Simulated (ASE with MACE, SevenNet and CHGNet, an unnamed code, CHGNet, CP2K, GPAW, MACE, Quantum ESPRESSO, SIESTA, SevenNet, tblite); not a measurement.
## BPO4 (I-4) (96 atoms) in machine-learned potentials

Wanted: machine-learned potentials inputs and outputs for BPO4 (I-4) (96 atoms), checked against a plane-wave reference.

Method: the method is named at each step, in ASE with MACE, SevenNet and CHGNet.

The database entry behind the starting cell is an old determination (1934), so it need not match the best structure at ambient conditions.

**1. Starting point**

The cell holds 96 atoms: 16 B, 16 P and 64 O. Its edges and angles: a = 8.664 Å, b = 8.664 Å, c = 13.280 Å, α = 90.0°, β = 90.0°, γ = 90.0°. It derives from BPO4 (I-4), repeated 2×2×2. BPO4, space group I-4, structure from the Crystallography Open Database, 2 x 2 x 2 conventional cells; every coordinate displaced by a Gaussian of 0.01 Å. Then every atom was moved at random, 0.02 Å r.m.s. a Cartesian component.

The yardstick, on the same geometry:

| Item | Value |
| --- | --- |
| method | Kohn-Sham DFT, PBE, SSSP efficiency 1.3.0 pseudopotentials, plane waves (Quantum ESPRESSO 7.5); sssp-pbe-1.3.0-efficiency, cutoffs 60/480 Ry, Γ point |
| r.m.s. force component | 1.295 eV/Å |
| longest force | 7.436 eV/Å |
| pressure | 9.621 GPa |
| gap (highest filled to lowest empty level) | 7.168 eV |
| time | 2 min on 4 MPI ranks of Arm Neoverse V2, shared host |
| CPU time | 8 min |

**2. MACE MP-0b2 small potential**

Method: machine-learned interatomic potential MACE MP-0b2 small, trained on PBE(+U) plane-wave data.

File run.py:

```python
import numpy as np
from ase.io import read
import mlip  # loads the published weights by name

atoms = read("structure.xyz")
atoms.calc = mlip.calc("mace-mp-0b2-small")
energy = atoms.get_potential_energy()
forces = atoms.get_forces()
print(f"energy {energy:.6f} eV")
print("forces (eV/A)")
for i, (a, f) in enumerate(zip(atoms, forces)):
    print(f"{i:4d} {a.symbol:2s} {f[0]:10.5f} {f[1]:10.5f} {f[2]:10.5f}")
stress = -atoms.get_stress(voigt=False) * 160.21766
print("stress (GPa, compression positive)")
for row in stress:
    print(" ".join(f"{x:10.4f}" for x in row))
```

File structure.xyz:

```xyz
96
Lattice="8.66400 0.00000 0.00000 0.00000 8.66400 0.00000 0.00000 0.00000 13.28000" Properties=species:S:1:pos:R:3 pbc="T T T"
B 0.01923 2.16141 1.67262
B 2.16635 8.63012 4.94547
P 8.65291 0.00182 13.25902
P 2.20854 2.15985 3.34696
O 0.55311 1.09860 0.86214
O 3.72708 3.22145 0.88073
O 1.10076 3.72283 5.74320
O 3.23973 0.58855 5.81930
O 2.79648 3.26217 4.19688
O 1.58439 1.00156 4.15983
O 3.30211 1.58413 2.48774
O 1.04462 2.81597 2.40434
B 0.00295 2.12840 8.28353
B 2.17657 0.01265 11.60194
P 8.65603 8.65326 6.63163
P 2.21201 2.20040 9.94752
O 0.57720 1.10509 7.46509
O 3.71088 3.18073 7.52724
O 1.13031 3.75541 12.37019
O 3.20837 0.62147 12.42649
O 2.80142 3.31103 10.77353
O 1.55337 1.03829 10.81696
O 3.31511 1.57052 9.11340
O 0.99731 2.74822 9.08259
B 8.65664 6.48717 1.68364
B 2.18619 4.32368 4.98093
P 8.64078 4.34846 13.27296
P 2.16834 6.49670 3.30486
O 0.57390 5.44220 0.85975
O 3.74909 7.56220 0.83186
O 1.08681 8.08689 5.81385
O 3.18125 4.93034 5.73683
O 2.76130 7.66946 4.19728
O 1.59452 5.41422 4.20617
O 3.29397 5.94203 2.48017
O 1.02339 7.11973 2.45189
B 0.00477 6.51619 8.29469
B 2.18610 4.36518 11.63076
P 0.00858 4.32845 6.63827
P 2.15205 6.47565 9.94778
O 0.60865 5.47218 7.49430
O 3.73141 7.55717 7.52259
O 1.08941 8.07935 12.40432
O 3.21764 4.91058 12.37908
O 2.76884 7.60491 10.83914
O 1.52980 5.34370 10.83143
O 3.28470 5.86778 9.12150
O 1.03448 7.09486 9.10742
B 4.34950 2.17657 1.67036
B 6.47911 8.66010 4.98279
P 4.34863 8.65490 13.27137
P 6.45988 2.19208 3.36210
O 4.94342 1.09478 0.88604
O 8.06731 3.23618 0.89401
O 5.45312 3.73210 5.78012
O 7.54790 0.61142 5.76644
[... 36 atom lines left out ...]
O 7.07771 7.64815 10.85042
O 5.87281 5.40270 10.84192
O 7.64962 5.89282 9.10317
O 5.36007 7.11505 9.08193
```

The run is started by

```sh
OMP_NUM_THREADS=1 python run.py > output.txt
```

Log:

```text
energy -725.718278 eV
forces (eV/A)
   0 B    -0.74785    0.28790   -0.10690
   1 B    -1.16182    1.32421    1.91355
   2 P    -1.39172   -0.48926    0.66553
   3 P    -3.06366    0.08631   -1.75623
   4 O     0.95312    0.11095   -0.31427
   5 O     0.03938    0.51775   -0.67349
   6 O     0.29000   -0.26606    0.32221
   7 O    -4.23765    2.04848   -2.86344
   8 O     0.39040    0.51250    0.05729
   9 O    -0.53577    1.59321   -0.75568
  10 O     0.17993   -0.91442   -0.13615
  11 O     2.91607   -0.65155    2.71258
  12 B     0.09105    0.55963   -0.05858
  13 B    -0.22646   -0.02448    0.28387
  14 P    -1.65935    1.03156   -0.11095
  15 P    -2.99353   -1.35016   -0.10176
  16 O     0.84663    0.29925    0.28246
  17 O    -0.20707    2.53466   -2.22185
  18 O    -1.85332   -0.68714    2.08321
  19 O     0.74281    0.02829    0.55292
  20 O     0.37847    0.26214    0.04366
  21 O     0.43109    1.65576   -1.41274
  22 O    -0.89007   -1.03669    0.66924
  23 O     2.99550    0.23744    1.92711
[...]
88 O    -0.34292   -1.02817   -1.04952
  89 O    -1.27936   -0.06734    0.17825
  90 O    -0.19970   -0.89918    0.22728
  91 O    -0.69711    1.13662   -0.13798
  92 O     1.38404   -3.18983   -2.75104
  93 O     0.18031    0.86873   -1.11461
  94 O    -1.02235   -0.25999    0.96215
  95 O     2.22860    0.01843    1.84455
stress (GPa, compression positive)
    8.9012    -0.5084     0.3352
   -0.5084     8.4052     1.7149
    0.3352     1.7149     8.1821
```

Banners, paths, timers and routine set-up lines are dropped from the logs unmarked, and long logs keep their key lines alone; longer cuts are marked.

Against the reference:

| Quantity | Value |
| --- | --- |
| r.m.s. force component | 1.301 eV/Å |
| r.m.s. difference of force components | 197.4 meV/Å |
| longest difference of force vectors | 753.9 meV/Å |
| force difference over r.m.s. force | 15.24 % |
| slope of forces against the reference's | 0.993 |
| correlation of force components | 0.9885 |
| pressure | 8.496 GPa |
| pressure difference | -1.125 GPa |

Length of the force difference by element (eV/Å):

```csv
element,atoms,mean,most
B,16,0.10,0.17
O,64,0.38,0.75
P,16,0.23,0.49
```

A closer look about B25, picked at random: 9 atoms, nearest first, numbered in the order of the input, with positions taken from that point.

```csv
atom,x,y,z,distance (Å),bonds,Fx,Fy,Fz (eV/Å)
B25,0.00,0.00,0.00,0.00,4,-0.03,0.35,-0.71
O36,1.03,0.63,0.77,1.43,2,1.60,-0.10,1.35
O78,-0.60,1.04,-0.80,1.44,2,-0.45,1.29,-1.64
O83,-1.05,-0.55,0.82,1.44,2,0.77,-1.25,-0.39
O29,0.58,-1.04,-0.82,1.45,2,0.65,0.37,0.16
P76,-2.16,0.04,1.63,2.71,4,-0.60,0.54,1.84
P28,2.18,0.01,1.62,2.71,4,-0.97,1.90,0.92
P27,-0.02,-2.14,-1.69,2.73,4,2.06,-2.01,-0.08
P3,0.00,2.18,-1.70,2.77,4,-1.39,-0.49,0.67
```

Atoms are counted from 1 here, from 0 in the log.

Forces lie 15 % from the reference's.

**3. SevenNet l3i5 potential**

Method: machine-learned interatomic potential SevenNet l3i5, trained on PBE(+U) plane-wave data.

Changes to run.py since step 2:

```diff
@@ -5,3 +5,3 @@
 atoms = read("structure.xyz")
-atoms.calc = mlip.calc("mace-mp-0b2-small")
+atoms.calc = mlip.calc("7net-l3i5")
 energy = atoms.get_potential_energy()
```

structure.xyz is that of step 2.

Log:

```text
energy -726.795288 eV
forces (eV/A)
   0 B    -0.73493    0.21355   -0.20926
   1 B    -1.01023    1.27107    1.89167
   2 P    -1.31397   -0.42676    0.57058
   3 P    -3.15431    0.15020   -1.74132
   4 O     0.97242    0.21094   -0.19109
   5 O     0.05412    0.49337   -0.66586
   6 O     0.29247   -0.22862    0.27615
   7 O    -4.19547    2.03471   -2.86009
   8 O     0.37301    0.51843    0.03063
   9 O    -0.51550    1.58315   -0.76157
  10 O     0.23416   -0.93939   -0.20434
  11 O     2.88979   -0.70334    2.73930
  12 B     0.10029    0.50617   -0.00727
  13 B    -0.27981   -0.01248    0.23469
  14 P    -1.58754    1.08774    0.00884
  15 P    -3.06077   -1.39591   -0.08049
  16 O     0.82877    0.34505    0.31571
  17 O    -0.17295    2.51315   -2.23484
  18 O    -1.76520   -0.59066    2.03457
  19 O     0.72802    0.03123    0.55131
  20 O     0.42468    0.33002    0.11336
  21 O     0.47232    1.63808   -1.38303
  22 O    -0.75378   -1.00718    0.51986
  23 O     2.91615    0.20731    1.87109
[...]
88 O    -0.33803   -0.98524   -1.01701
  89 O    -1.26101   -0.13877    0.19538
  90 O    -0.16760   -0.87560    0.20033
  91 O    -0.73568    1.12588   -0.16187
  92 O     1.25978   -3.03295   -2.65645
  93 O     0.17602    0.81485   -1.08906
  94 O    -1.00104   -0.24627    0.91372
  95 O     2.15280   -0.00808    1.78441
stress (GPa, compression positive)
    9.1549    -0.5068     0.2459
   -0.5068     8.6521     1.6873
    0.2459     1.6873     7.6915
```

Numbers from this run, and their distance from the reference:

* r.m.s. force component: 1.268 eV/Å
* r.m.s. difference of force components: 166 meV/Å
* longest difference of force vectors: 791.9 meV/Å
* force difference over r.m.s. force: 12.82 %
* slope of forces against the reference's: 0.9714
* correlation of force components: 0.9918
* pressure: 8.499 GPa
* pressure difference: -1.122 GPa

Against the first run (15 %), the force difference from the reference is 13 %.

**4. CHGNet 0.3.0 potential**

Method: machine-learned interatomic potential CHGNet 0.3.0, trained on PBE(+U) plane-wave data.

Changes to run.py since step 3:

```diff
@@ -5,3 +5,3 @@
 atoms = read("structure.xyz")
-atoms.calc = mlip.calc("7net-l3i5")
+atoms.calc = mlip.calc("chgnet-0.3.0")
 energy = atoms.get_potential_energy()
```

structure.xyz is that of step 3.

Log:

```text
CHGNet v0.3.0 initialized with 412,525 parameters
CHGNet will run on cpu
energy -770.339233 eV
forces (eV/A)
   0 B    -0.57242    0.17938   -0.09405
   1 B    -0.97670    0.98747    1.52600
   2 P    -1.36792   -0.46412    0.55194
   3 P    -3.02195    0.14263   -1.67564
   4 O     0.99389    0.12784   -0.21161
   5 O    -0.04348    0.54804   -0.62662
   6 O     0.22584   -0.36259    0.25281
   7 O    -3.96039    2.04492   -2.67234
   8 O     0.44044    0.47558    0.09440
   9 O    -0.53823    1.50907   -0.65993
  10 O     0.12989   -0.99903   -0.16269
  11 O     2.77334   -0.57153    2.58352
  12 B     0.11627    0.36048    0.01060
  13 B    -0.19800    0.00600    0.18927
  14 P    -1.62713    0.98714   -0.08311
  15 P    -2.99096   -1.31835   -0.12937
  16 O     0.88576    0.34286    0.31851
  17 O    -0.17571    2.47898   -2.16312
  18 O    -1.72037   -0.68661    1.92173
  19 O     0.69450    0.08141    0.51705
  20 O     0.49170    0.30547    0.11544
  21 O     0.37114    1.55856   -1.30259
  22 O    -0.78979   -1.05962    0.52014
  23 O     2.82737    0.25932    1.82491
[...]
88 O    -0.22751   -1.03649   -0.99046
  89 O    -1.25091   -0.15394    0.21930
  90 O    -0.13321   -0.90478    0.14700
  91 O    -0.73526    1.19001   -0.20290
  92 O     1.23346   -2.86059   -2.46396
  93 O     0.09575    0.90602   -1.06451
  94 O    -0.99583   -0.27733    0.88840
  95 O     2.14124   -0.01085    1.72689
stress (GPa, compression positive)
    9.2487    -0.4876     0.2355
   -0.4876     8.7669     1.6095
    0.2355     1.6095     7.7773
```

Against the reference:

```
r.m.s. force component                  : 1.213 eV/Å
r.m.s. difference of force components   : 196.7 meV/Å
longest difference of force vectors     : 1078 meV/Å
force difference over r.m.s. force      : 15.19 %
slope of forces against the reference's : 0.9269
correlation of force components         : 0.9898
pressure                                : 8.598 GPa
pressure difference                     : -1.024 GPa
```

Against the first run (15 %), the force difference from the reference is 15 %.

**5. Side by side**

Differences are against the plane-wave reference, forces as r.m.s. over components; share is that over the reference's r.m.s. force, slope the least-squares factor from reference forces to these. Total energies of different programs have different zeros and aren't compared.

```csv
run,"Δ force, r.m.s. (meV/Å)",share (%),slope,Δ pressure (GPa),cores,CPU time,memory (GiB)
reference,-,-,-,-,4,8 min,3.1
MACE MP-0b2 small potential,197,15.2,0.993,-1.13,1,-,-
SevenNet l3i5 potential,166,12.8,0.971,-1.12,1,-,-
CHGNet 0.3.0 potential,197,15.2,0.927,-1.02,1,-,-
```

CPU time is summed over cores on a shared host, where runs went side by side, so it is rough. Memory under MPI is the largest rank's times the ranks.

A second geometry, displaced anew (every atom was moved at random, 0.08 Å r.m.s. a Cartesian component), gives an energy difference that all programs can be tested on. The reference puts it at 376.9 meV/atom.

```csv
run,energy less the first geometry's (meV/atom),error (meV/atom),force share at the second geometry (%)
MACE MP-0b2 small potential,363.9,-13.0,7.90
SevenNet l3i5 potential,359.7,-17.2,8.79
CHGNet 0.3.0 potential,346.8,-30.1,9.78
```

**6. Outcome**

```json
{"nearest in forces": "SevenNet l3i5 potential, 13 %"}
```

**Reading.** Machine-learned potentials differ by 13 % (SevenNet l3i5 potential) to 15 % (MACE MP-0b2 small potential); they were trained on other programs' data. The energy difference between the two geometries, 377 meV/atom in the reference, is met best by MACE MP-0b2 small potential (-13) and worst by CHGNet 0.3.0 potential (-30.1). The reference's pressure holds the uncorrected Pulay stress of its 60 Ry basis, so small pressure differences, and their order, may be the reference's own error. In our tests on small cells the SSSP efficiency potentials stood apart from two norm-conserving sets, for C–F bonds most and for P–O bonds less, so differences between them and other runs here needn't be the other run's error. Machine-learned potentials mimic data converged in k, so the reference's own k-point error enters their differences. The published positions, changed by the recipe (random displacements or longer bonds to H), lie far from the minimum at this level of theory. The reference's pressure of 9.6 GPa belongs to a cell and atoms that aren't relaxed at this level. The electronic-structure runs sample only Γ, in a cell whose shortest periodic width is 9 Å.

[Also dropped from logs without a mark: logging warnings of Python, and SIESTA's first energy breakdown and zero terms.]

[Logs are printed without paths, hosts, clocks, repeated set-up lines and the standing remarks that a program may print on its own settings, such as how far it seeks lower states.]

[Hosts, paths, dates, database ids (printed as entryN), source tags and the programs' standing remarks are cut or masked in the printed files.]
